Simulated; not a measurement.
**CaTl (Pm-3m): from the cell to its phonons**

Aim: the vibrations of CaTl (Pm-3m), their spectra, and whether the structure is stable.

Method: DFT PBEsol, scalar-relativistic, plane waves, PAW; PAW set soft_1.

### Step 1. Set-up

Symmetry: Pm-3m, No. 221, cubic system. Conventional cell: a = 3.847 Å, b = 3.847 Å, c = 3.847 Å, α = 90.00°, β = 90.00°, γ = 90.00°. Ca has 8 Tl at 3.33 Å nearest. Nearest to Tl lie 8 Ca at 3.33 Å. Farther neighbours are not listed.

### Step 2. Bringing the structure to rest

The cell and atoms are relaxed, since residual forces and stress would shift the frequencies.

Input file input.yaml:

```yaml
crystal:
  lattice:
    - [3.847, 0.0, 0.0]
    - [0.0, 3.847, 0.0]
    - [0.0, 0.0, 3.847]
  atoms:
    - { symbol: Ca, position: [0.0, 0.0, 0.0] }
    - { symbol: Tl, position: [0.5, 0.5, 0.5] }
kpoints:
  mp_grid: { grid: [12, 12, 12] }
hamiltonian:
  xc: pbesol
  pseudopotentials: { kind: paw, paw: { folder: soft_1 }, xc_functional: pbe }
scf:
  occupations: { method: gaussian, width: 0.1 }
output:
  forces: true
  stress: true
  eigenvalues: true
relax:
  adjacent_minimum: "off"
  f_tol: 0.005
  max_steps: 80
  cell: { stress_tol: 0.05 }
```

Command:

```bash
$ dft run input.yaml --threads 4 --pin off --max-ram 10240MiB --backend cpu --events-out ev --progress --plain --runs-dir out
```

Numbers of over 12 decimals in the logs are rounded to 6 here.

The log of the run:

```text
Engine: dft, x86_64-unknown-linux-gnu
Pseudopotentials: kind: paw
Pseudopotential: Ca, paw, valence charge 10, recommended cutoff 420 eV (normal), soft_1/Ca.paw
Pseudopotential: Tl, paw, valence charge 13, recommended cutoff 420 eV (normal), soft_1/Tl.paw
Functional definition: PBEsol
  exchange = pbesol_x
  correlation = pbesol_c
Crystal: 2 atoms, lattice volume = 56.933 Å³
Basis set: ecut = 420 eV, 1141 PW (Γ), exchange–correlation on 54×54×54 points (8 copies of the dense FFT grid, shifted against one another)
Bands: 16, of which v1, the nominal top of the filled ones, is band 12 counted from 1 (11 counted from 0)
Symmetry: 48 space group operations
Space group: Pm-3m (ITA 221), of the structure as read, at distance tolerance 3.8e-5 Å
k-points: 84 of 1728
Non-local potential: Ca, projectors of the file, l = 0: 3, l = 1: 2, l = 2: 2
Non-local potential: Tl, projectors of the file, l = 0: 2, l = 1: 2, l = 2: 2, l = 3: 1
PAW form: soft (Blöchl's): semilocal exchange-correlation on the pseudo side does not see the compensation charge
PAW frozen core: Ca, regenerated for the run's functional, and the local potential with it (the file was generated under x = pbe(κ = 0.804, μ = 0.219515), c = pbe(β = 0.066725))
PAW frozen core: Tl, regenerated for the run's functional, and the local potential with it (the file was generated under x = pbe(κ = 0.804, μ = 0.219515), c = pbe(β = 0.066725))
PAW one-centre angular grid: Ca, 110 points (default); XC on 64 Gauss nodes
PAW one-centre angular grid: Tl, 590 points (default); XC on 64 Gauss nodes
Initial density: superposition of atomic densities (chi_scale 0.1, normalization cell, long waves kept (reshape's long-wave potential 0.00 eV rms))
Initial wavefunctions: pseudopotential atomic-orbital guess
Functional: x = pbesol(κ = 0.804, μ = 0.123457), c = pbesol(β = 0.046)
SCF iter   1: F=—  HF=-13093.007833 eV  |F-HF|=—  |Δ(HF+E_count)|=         —  Δρ=3.92e-2  dr2=1.63e0  ethr=3.10e-3  ⟨swp⟩=6.5  Hψ=7688  notcnv=0
preconditioner: auto → Kerker (q_TF=auto, 2.346 Å⁻¹)  [metal: Δε(μ)=0.013 eV  Ē_g=9.482 eV  σ=0.100 eV  W_gap=0.07  n_scr=18 (ndim 8)  ℏωp=19.1 eV  f_vac=0.000  D(μ)=1.37/eV (n_scr^D=6)]
SCF iter   2: F=—  HF=-13092.529578 eV  |F-HF|=—  |Δ(HF+E_count)|=   4.78e-1  Δρ=1.77e-2  dr2=3.63e-1  ethr=3.10e-3  ⟨swp⟩=2.4  Hψ=2921  notcnv=0  defer=26
SCF iter   3: F=—  HF=-13092.411342 eV  |F-HF|=—  |Δ(HF+E_count)|=   1.18e-1  Δρ=5.09e-3  dr2=2.36e-2  ethr=1.58e-3  ⟨swp⟩=2.7  Hψ=2606  notcnv=0  defer=29
SCF iter   4: F=—  HF=-13092.402148 eV  |F-HF|=—  |Δ(HF+E_count)|=   9.19e-3  Δρ=7.06e-4  dr2=2.71e-4  ethr=1.03e-4  ⟨swp⟩=2.4  Hψ=2113  notcnv=0  defer=29
SCF iter   5: F=—  HF=-13092.402217 eV  |F-HF|=—  |Δ(HF+E_count)|=   6.90e-5  Δρ=1.41e-4  dr2=1.40e-5  ethr=1.18e-6  ⟨swp⟩=2.0  Hψ=2297  notcnv=0  defer=28
SCF iter   6: F=—  HF=-13092.402220 eV  |F-HF|=—  |Δ(HF+E_count)|=   2.75e-6  Δρ=4.01e-5  dr2=1.14e-6  ethr=6.10e-8  ⟨swp⟩=2.0  Hψ=2149  notcnv=0  defer=28
SCF iter   7: F=—  HF=-13092.402219 eV  |F-HF|=—  |Δ(HF+E_count)|=   1.01e-7  Δρ=1.21e-5  dr2=1.12e-7  ethr=4.35e-10  ⟨swp⟩=7.5  Hψ=6962  notcnv=0
SCF iter   8: F=-13092.402219 eV  HF=-13092.402219 eV  |F-HF|=1.04e-9  |Δ(HF+E_count)|=   4.74e-9  Δρ=2.11e-6  dr2=2.27e-9  ethr=4.35e-10  ⟨swp⟩=4.6  Hψ=4651  notcnv=0
SCF 1 converged in 8 iterations: F = -13092.402219 eV  dr2 = 2.27e-9
  greatest PAW one-centre occupation: 0.995 electrons in one spin orbital (limit 2), on the Ca atom at site 0 (counted from 0), in its partial waves of l = 0
relax step   1: F+E_penalty+E_count = -13092.40221941 eV  Δ(F+E_penalty+E_count) = +0.000e0 eV  max|allowed force component| = 9.466e-30 eV/Å  Δτ_max = 0.0000 Å  P = -0.752 GPa  Ω = 56.933 Å³  (8 SCF iters, dr2 threshold 1.00e-7 eV, accepted)
Crystal: 2 atoms, lattice volume = 55.919 Å³
Basis set: ecut = 420 eV, 1045 PW (Γ), exchange–correlation on 54×54×54 points (8 copies of the dense FFT grid, shifted against one another)
Initial density: handed on by an earlier stage of this run
Initial wavefunctions: those handed on with the density
iter 1 solved again at ethr=5.20e-6 eV; its pass at ethr=3.10e-3 eV (dr2=1.20e-3 eV) is discarded
SCF iter   1: F=—  HF=-13092.405593 eV  |F-HF|=—  |Δ(HF+E_count)|=         —  Δρ=9.38e-4  dr2=1.20e-3  ethr=5.20e-6  ⟨swp⟩=1.0  Hψ=8561  notcnv=0
preconditioner: auto → Kerker (q_TF=auto, 2.353 Å⁻¹)  [metal: Δε(μ)=0.022 eV  Ē_g=15.185 eV  σ=0.100 eV  W_gap=0.12  n_scr=18 (ndim 8)  ℏωp=22.8 eV  f_vac=0.000  D(μ)=1.27/eV (n_scr^D=6)]
SCF iter   2: F=—  HF=-13092.405276 eV  |F-HF|=—  |Δ(HF+E_count)|=   3.17e-4  Δρ=5.24e-4  dr2=3.89e-4  ethr=5.20e-6  ⟨swp⟩=2.1  Hψ=1846  notcnv=0
SCF iter   3: F=—  HF=-13092.405127 eV  |F-HF|=—  |Δ(HF+E_count)|=   1.49e-4  Δρ=1.30e-4  dr2=2.31e-5  ethr=1.69e-6  ⟨swp⟩=2.7  Hψ=1905  notcnv=0
SCF iter   4: F=—  HF=-13092.405119 eV  |F-HF|=—  |Δ(HF+E_count)|=   7.96e-6  Δρ=2.50e-5  dr2=4.03e-7  ethr=1.00e-7  ⟨swp⟩=2.5  Hψ=1766  notcnv=0
SCF iter   5: F=-13092.405120 eV  HF=-13092.405120 eV  |F-HF|=6.55e-11  |Δ(HF+E_count)|=   2.93e-8  Δρ=5.38e-6  dr2=1.48e-8  ethr=8.70e-10  ⟨swp⟩=5.1  Hψ=5634  notcnv=0
SCF 2 converged in 5 iterations: F = -13092.405120 eV  dr2 = 1.48e-8
relax step   2: F+E_penalty+E_count = -13092.40511951 eV  Δ(F+E_penalty+E_count) = -2.900e-3 eV  max|allowed force component| = 2.301e-30 eV/Å  Δτ_max = 0.0000 Å  P = -0.138 GPa  Ω = 55.919 Å³  energy of the carried Pulay correction = +4.720e-5 eV  (5 SCF iters, dr2 threshold 2.00e-7 eV, accepted)
Crystal: 2 atoms, lattice volume = 55.695 Å³
iter 1 solved again at ethr=1.98e-7 eV; its pass at ethr=3.10e-3 eV (dr2=4.55e-5 eV) is discarded
SCF iter   1: F=—  HF=-13092.405242 eV  |F-HF|=—  |Δ(HF+E_count)|=         —  Δρ=2.12e-4  dr2=6.12e-5  ethr=1.98e-7  ⟨swp⟩=2.0  Hψ=8534  notcnv=0
preconditioner: auto → Kerker (q_TF=auto, 2.354 Å⁻¹)  [metal: Δε(μ)=0.025 eV  Ē_g=15.219 eV  σ=0.100 eV  W_gap=0.14  n_scr=18 (ndim 8)  ℏωp=22.8 eV  f_vac=0.000  D(μ)=1.25/eV (n_scr^D=6)]
SCF iter   2: F=—  HF=-13092.405230 eV  |F-HF|=—  |Δ(HF+E_count)|=   1.12e-5  Δρ=1.17e-4  dr2=1.98e-5  ethr=1.98e-7  ⟨swp⟩=2.7  Hψ=1966  notcnv=0
SCF iter   3: F=—  HF=-13092.405223 eV  |F-HF|=—  |Δ(HF+E_count)|=   7.65e-6  Δρ=2.99e-5  dr2=1.25e-6  ethr=8.60e-8  ⟨swp⟩=2.8  Hψ=1922  notcnv=0
SCF iter   4: F=-13092.405222 eV  HF=-13092.405222 eV  |F-HF|=1.69e-9  |Δ(HF+E_count)|=   5.02e-7  Δρ=5.76e-6  dr2=2.09e-8  ethr=2.07e-10  ⟨swp⟩=3.1  Hψ=5336  notcnv=0
SCF 3 converged in 4 iterations: F = -13092.405222 eV  dr2 = 2.09e-8
relax step   3: F+E_penalty+E_count = -13092.40522234 eV  Δ(F+E_penalty+E_count) = -1.028e-4 eV  max|allowed force component| = 6.442e-30 eV/Å  Δτ_max = 0.0000 Å  P = +0.006 GPa  Ω = 55.695 Å³  energy of the carried Pulay correction = +5.769e-5 eV  (4 SCF iters, dr2 threshold 4.76e-8 eV, accepted)
Initial wavefunctions: pseudopotential atomic-orbital guess (no wavefunctions were taken with the density)
iter 1 solved again at ethr=1.05e-6 eV; its pass at ethr=3.10e-3 eV (dr2=2.41e-4 eV) is discarded
SCF iter   1: F=—  HF=-13092.405160 eV  |F-HF|=—  |Δ(HF+E_count)|=         —  Δρ=1.37e-5  dr2=4.00e-8  ethr=1.05e-6  ⟨swp⟩=2.0  Hψ=10677  notcnv=0
eigensolver tolerance schedule: the retry pair's looser diagonalisation over-reported the residual by 6023.95 of it (diagonalisation noise at an unbounded share of the residual, at the tolerance the schedule requests for it); recorded, not acted on — ethr = c·dr2/N_el stays at c = 1.0e-1
preconditioner: auto → Kerker (q_TF=auto, 2.354 Å⁻¹)  [metal: Δε(μ)=0.025 eV  Ē_g=15.226 eV  σ=0.100 eV  W_gap=0.14  n_scr=18 (ndim 8)  ℏωp=22.8 eV  f_vac=0.000  D(μ)=1.25/eV (n_scr^D=6)]
SCF iter   2: F=—  HF=-13092.405165 eV  |F-HF|=—  |Δ(HF+E_count)|=   5.62e-6  Δρ=7.20e-6  dr2=1.36e-8  ethr=1.74e-10  ⟨swp⟩=2.8  Hψ=2504  notcnv=0
SCF iter   3: F=—  HF=-13092.405165 eV  |F-HF|=—  |Δ(HF+E_count)|=   7.95e-9  Δρ=1.44e-6  dr2=2.04e-9  ethr=5.91e-11  ⟨swp⟩=3.0  Hψ=2048  notcnv=0
SCF iter   4: F=—  HF=-13092.405165 eV  |F-HF|=—  |Δ(HF+E_count)|=  2.67e-10  Δρ=4.48e-7  dr2=9.71e-11  ethr=8.86e-12  ⟨swp⟩=2.4  Hψ=1830  notcnv=0
SCF iter   5: F=-13092.405165 eV  HF=-13092.405165 eV  |F-HF|=3.64e-12  |Δ(HF+E_count)|=  7.28e-12  Δρ=7.76e-8  dr2=3.35e-12  ethr=1.00e-12  ⟨swp⟩=5.0  Hψ=5085  notcnv=0
SCF 4 converged in 5 iterations: F = -13092.405165 eV  dr2 = 3.35e-12
relax step   4: F+E_penalty+E_count = -13092.40516538 eV  Δ(F+E_penalty+E_count) = +5.696e-5 eV  max|allowed force component| = 5.062e-30 eV/Å  Δτ_max = 0.0000 Å  P = +0.006 GPa  Ω = 55.695 Å³  stress off target by 5.68e-3 GPa  SCF on the basis re-selected at this cell (its energy is not comparable with the rows above)  (5 SCF iters)
basis re-selected at this cell: Δ(F+E_penalty+E_count) = +5.696e-5 eV, ΔP = -0.000 GPa vs the last step (what re-selecting the basis moved, of the pressure what is left beyond the Pulay correction that the steps carried, after the strain that the cell walked since its last selection, with what the two solves' SCF thresholds leave and, on support functions, any second-order correction that the steps lacked; it is no m [...]
SCF converged after 5 iterations
Free energy (F): -13092.405165 eV
Harris-Foulkes:  -13092.405165 eV  (|F-HF|=3.64e-12)
Internal energy: -13092.398910 eV  (E = F + TS)
E sigma→0 (E₀):  -13092.402038 eV
Entropy (-TS):   -0.006256 eV (-3.128 meV/atom)
Fermi energy:    9.559347 eV
--- Per-component energies (eV) ---
  E_band       = -127.796011
  E_kinetic    = 521.868830
  E_local      = -1530.797239  (includes V_loc(G=0)·N_el)
  E_nonlocal   = 406.536626
  E_hartree    = 534.933742
  E_xc         = -311.154893
  E_vxc        = -281.866635  (∫ρ·V_xc dr)
  E_paw        = -10881.922096  (= ΣΔE_a)
  E_vpaw       = -313.405044  (= ΣTr[D̂ρ^β])
  E_aug_tail   = -0.000047  (compensation charges beyond the density's cutoff)
  E_ewald      = -1832.020961
  E_core_change = 0.157127  (= ΣΔE_core)
  E_smearing   = -0.006256  (= −TS)
  E_closure    = -0.000000  (closes the sum)
  Σ components = -13092.405165   (vs F -13092.405165, Δ=0.00e0)
--- Forces (eV/Å), atoms counted from 1 ---
  atom   1  Ca     0.00000000    -0.00000000     0.00000000
  atom   2  Tl     0.00000000    -0.00000000     0.00000000
  max |Σ_I F_I| component: 1.09e-29 eV/Å
--- Stress (GPa, compression-positive) ---
        0.005681       0.000000       0.000000
        0.000000       0.005681       0.000000
        0.000000       0.000000       0.005681
  P = ⅓ Tr σ = 0.0057 GPa (0.057 kbar)
--- Band table (eV; the first three rows and the last of 84) ---
  k-point 0: bands = [... 8 lower, -1.7951, 1.0451, 10.8766, 10.8766, 12.6468, 12.6468, 12.6468, 13.7002]
  k-point 1: bands = [... 8 lower, -1.7942, 1.1194, 10.5656, 10.8903, 12.4031, 12.4367, 12.4367, 13.6965]
  k-point 2: bands = [... 8 lower, -1.7918, 1.3390, 9.6239, 10.9287, 12.0730, 12.0730, 12.4155, 13.6862]
  k-point 83: bands = [... 8 lower, -1.6177, 5.3077, 8.1245, 8.1245, 8.1245, 13.4965, 13.4965, 13.4965]
--- Relaxed structure (3 steps of the walk, 3 accepted, 1 SCFs on fresh bases) ---
  F+E_penalty+E_count = -13092.40516538 eV   max|allowed force component| = 5.062e-30 eV/Å   (the final SCF, on the basis selected at the relaxed cell)
  cell:  # Å, volume = 55.6954 Å³
    - [3.818914, 0, 0]
    - [0, 3.818914, 0.0]
    - [0, 0.0, 3.818914]
  atoms:
    - { symbol: Ca, position: [0, 0, 0] }
    - { symbol: Tl, position: [0.5, 0.5, 0.5] }
```

Wall time 3.9 s (4 threads of Intel Xeon Platinum 8488C (Sapphire Rapids), shared host); peak memory 0.47 GiB; 13 s of CPU time.

Relaxation path:

```
step  energy less that of the first step (eV)  largest force component (eV/Å)  pressure (GPa)  volume (Å³)
   1                                   0.0000                          0.0000           -0.75        56.93
   2                                  -0.0029                          0.0000           -0.14        55.92
   3                                  -0.0030                          0.0000            0.01        55.70
  4*                                  -0.0029                          0.0000            0.01        55.70
```

Relaxation steps marked * repeat the geometry before them on a plane-wave basis chosen anew for their cell, so energy and pressure can jump there.

The run keeps the 48 symmetry operations that it works with, so distortions that break them were not tested.

```
conventional cell, symmetrised  before  after  change
                         a (Å)   3.847  3.819  -0.7 %
                         b (Å)   3.847  3.819  -0.7 %
                         c (Å)   3.847  3.819  -0.7 %
              volume (Å³/atom)   28.47  27.85  -2.2 %
```

The relaxed structure:

```xyz
2
Lattice="3.8189 0.0000 0.0000 0.0000 3.8189 0.0000 0.0000 0.0000 3.8189" Properties=species:S:1:pos:R:3 pbc="T T T"
Ca    0.0000    0.0000    0.0000
Tl    1.9095    1.9095    1.9095
```

This step gave:

```yaml
pressure: 0.005681 GPa
volume_per_atom: 27.85 Å³
gap_on_the_k_mesh: 0 eV
```

In this step the volume went from 28.47 to 27.85 Å³/atom.

### Step 3. Relaxing to small forces for the phonons

Phonons need a cell at rest on their own settings, so the relaxation is repeated with tight tolerances on forces and stress on the k mesh and occupations of the first response run.

input.yaml, the sections that differ from step 2:

```yaml
crystal:
  lattice:
    - [3.8189135355, 0.0, 0.0]
    - [0.0, 3.8189135355, 0.0]
    - [0.0, 0.0, 3.8189135355]
  atoms:
    - { symbol: Ca, position: [0.0, 0.0, 0.0] }
    - { symbol: Tl, position: [0.5, 0.5, 0.5] }
scf:
  occupations: { method: methfessel_paxton, width: 0.2 }
relax:
  adjacent_minimum: "off"
  f_tol: 0.001
  max_steps: 60
  cell: { stress_tol: 0.01 }
# kpoints, hamiltonian, output: as in step 2
```

The log of the run:

```text
[...]
Crystal: 2 atoms, lattice volume = 55.695 Å³
Basis set: ecut = 420 eV, 1045 PW (Γ), exchange–correlation on 54×54×54 points (8 copies of the dense FFT grid, shifted against one another)
Bands: 16, of which v1, the nominal top of the filled ones, is band 12 counted from 1 (11 counted from 0)
Symmetry: 48 space group operations
[...]
k-points: 84 of 1728
[...]
k-point 83: bands = [... 8 lower, -1.6188, 5.3071, 8.1243, 8.1243, 8.1243, 13.4964, 13.4964, 13.4964]
--- Relaxed structure (1 steps of the walk, 1 accepted, 1 SCFs on fresh bases) ---
[...]
cell:  # Å, volume = 55.6954 Å³
    - [3.8189135355, 0.0, 0.0]
    - [0.0, 3.8189135355, 0.0]
    - [0.0, 0.0, 3.8189135355]
  atoms:
    - { symbol: Ca, position: [0.0, 0.0, 0.0] }
    - { symbol: Tl, position: [0.5, 0.5, 0.5] }
[key lines of the parts left out:]
SCF converged after 6 iterations
Free energy (F): -13092.402258 eV
Fermi energy:    9.555657 eV
P = ⅓ Tr σ = -0.0010 GPa (-0.010 kbar)
```

Run time: 2.8 s. Hardware: 4 threads; peak memory 0.46 GiB.

Little changed from the start: no atom moved by 0.005 Å and no cell edge by 0.1 %.

Numbers from this step:

```yaml
pressure: -0.001034 GPa
```

The forces vanish by symmetry and the pressure is -0.001 GPa, within the tolerances set. The cell now holds 27.85 Å³/atom.

### Step 4. Zone-centre response

The zone centre comes first: it holds the modes that light can see, as far as symmetry allows. No field response is asked, since the mesh shows no gap.

Edit input.yaml of step 3 so:

```diff
@@ -16,9 +16,4 @@
 output:
-  forces: true
-  stress: true
   eigenvalues: true
-relax:
-  adjacent_minimum: "off"
-  f_tol: 0.001
-  max_steps: 60
-  cell: { stress_tol: 0.01 }
+phonons:
+  method: dfpt
```

The log of the run:

```text
[...]
Crystal: 2 atoms, lattice volume = 55.695 Å³
Basis set: ecut = 420 eV, 1045 PW (Γ), exchange–correlation on 54×54×54 points (8 copies of the dense FFT grid, shifted against one another)
Bands: 16, of which v1, the nominal top of the filled ones, is band 12 counted from 1 (11 counted from 0)
Symmetry: 48 space group operations
k-points: 196 of 1728 (irreducible under 8 space group operations, time reversal used)
[...]
SCF iter   1: F=—  HF=-13093.028803 eV  |F-HF|=—  |Δ(HF+E_count)|=         —  Δρ=4.04e-2  dr2=1.68e0  ethr=3.10e-3  ⟨swp⟩=6.4  Hψ=17643  notcnv=0
[...]
SCF iter  10: F=-13092.402258 eV  HF=-13092.402258 eV  |F-HF|=1.82e-12  |Δ(HF+E_count)|=  9.09e-12  S|Δr|=    0.00e0  Δρ=5.66e-8  dr2=1.71e-12  ethr=1.00e-12  ⟨swp⟩=6.0  Hψ=14066  notcnv=0
the search or the solves at the SCF's close seem to have found levels that the self-consistency loop had missed (the run counts 2). By its estimate they hold under 1e-12 electrons; where the run keeps them, the occupations were computed again with them
SCF 1 converged in 10 iterations: F = -13092.402258 eV  dr2 = 1.71e-12
[...]
DFPT response loops at Γ: preconditioner auto → Kerker (q_TF=auto, 2.354 Å⁻¹) (partly filled bands, converged f_vac=0.000); β = 1.00, the filter's whole step (`scf.mixing.beta` (0.50) is not read by the response loops under this deck's `scf.mixing.preconditioner`; to damp them name `kerker` or `kerker_dos`, under which they read `scf.mixing.beta`, and type it under 1.00, their step now; both keys bind the ground state too); Broyden in place of MSR1
SCF converged after 10 iterations
[...]
Free energy (F): -13092.402258 eV
[...]
Internal energy: -13092.399718 eV  (E = F + TS)
E sigma→0 (E₀):  -13092.401623 eV
Entropy (-TS):   -0.002540 eV (-1.270 meV/atom)
Fermi energy:    9.555657 eV
[...]
--- Band table (eV; the first three rows and the last of 196) ---
  k-point 0: bands = [... 8 lower, -1.7962, 1.0447, 10.8766, 10.8766, 12.6465, 12.6465, 12.6465, 13.7004]
  k-point 1: bands = [... 8 lower, -1.7953, 1.1190, 10.5655, 10.8903, 12.4029, 12.4365, 12.4365, 13.6966]
  k-point 2: bands = [... 8 lower, -1.7928, 1.3386, 9.6238, 10.9287, 12.0729, 12.0729, 12.4154, 13.6863]
  k-point 195: bands = [... 8 lower, -1.6188, 5.3071, 8.1243, 8.1243, 8.1243, 13.4964, 13.4964, 13.4964]
--- Phonons (Γ-DFPT): 2 representative perturbations + reference, on 196 of 1728 k-points (Σ response iterations 6) ---
  k mesh reduced under 8 symmetry operations, with k and −k counted as one. Each operation leaves every solved perturbation unchanged. A smaller set is not used because it would not reduce the number of displacements times k-points to solve
  ASR residual: 3.089e-5 → 0.000e0 eV/Å²; symmetrization residual: 8.557e-6 eV/Å²
  ASR residual per site (eV/Å²): 3.09e-5 2.05e-5
  Γ frequencies (cm⁻¹): 0.00 0.00 0.00 135.46 135.46 135.46
  non-analytic LO–TO correction: not included (Born effective charges unavailable; polar crystals: no LO–TO splitting at Γ)
```

Elapsed: 9.9 s, on 4 threads; peak memory 0.81 GiB.

This step gave:

```yaml
sum_rule_residual_before_enforcement: 3.09e-5 eV/Å²
point_group: m-3m
highest_optical_mode_at_the_zone_centre_no_lo_to_term: 135.5 cm⁻¹
lowest_optical_zone_centre_mode: 135.5 cm⁻¹
```

Patterns of degenerate modes are one choice out of their space. Modes at Γ, with each element's share of the kinetic energy:

```
mode  frequency (cm⁻¹)  symmetry  Ca %  Tl %
   1               0.0  acoustic    16    84
   2               0.0  acoustic    16    84
   3               0.0  acoustic    16    84
   4             135.5       T1u    84    16
   5             135.5       T1u    84    16
   6             135.5       T1u    84    16
```

Displacements in mode 6 (135.5 cm⁻¹), the largest set to 1:
```
Ca1  0.00 -0.38  1.00
Tl2  0.00  0.07 -0.20
```

Before it was imposed, the acoustic sum rule was missed by 3.1e-5 eV/Å². Small misses are needed for a sound result but don't prove that mesh and cutoff are converged. The lowest optical mode is real, 135 cm⁻¹.

[end of part 1 of 2]

[Logs are printed without paths, hosts, clocks, repeated set-up lines and the standing remarks that a program may print on its own settings, such as how far it seeks lower states.]

[Hosts, paths, dates, database ids (printed as entryN), source tags and the programs' standing remarks are cut or masked in the printed files.]
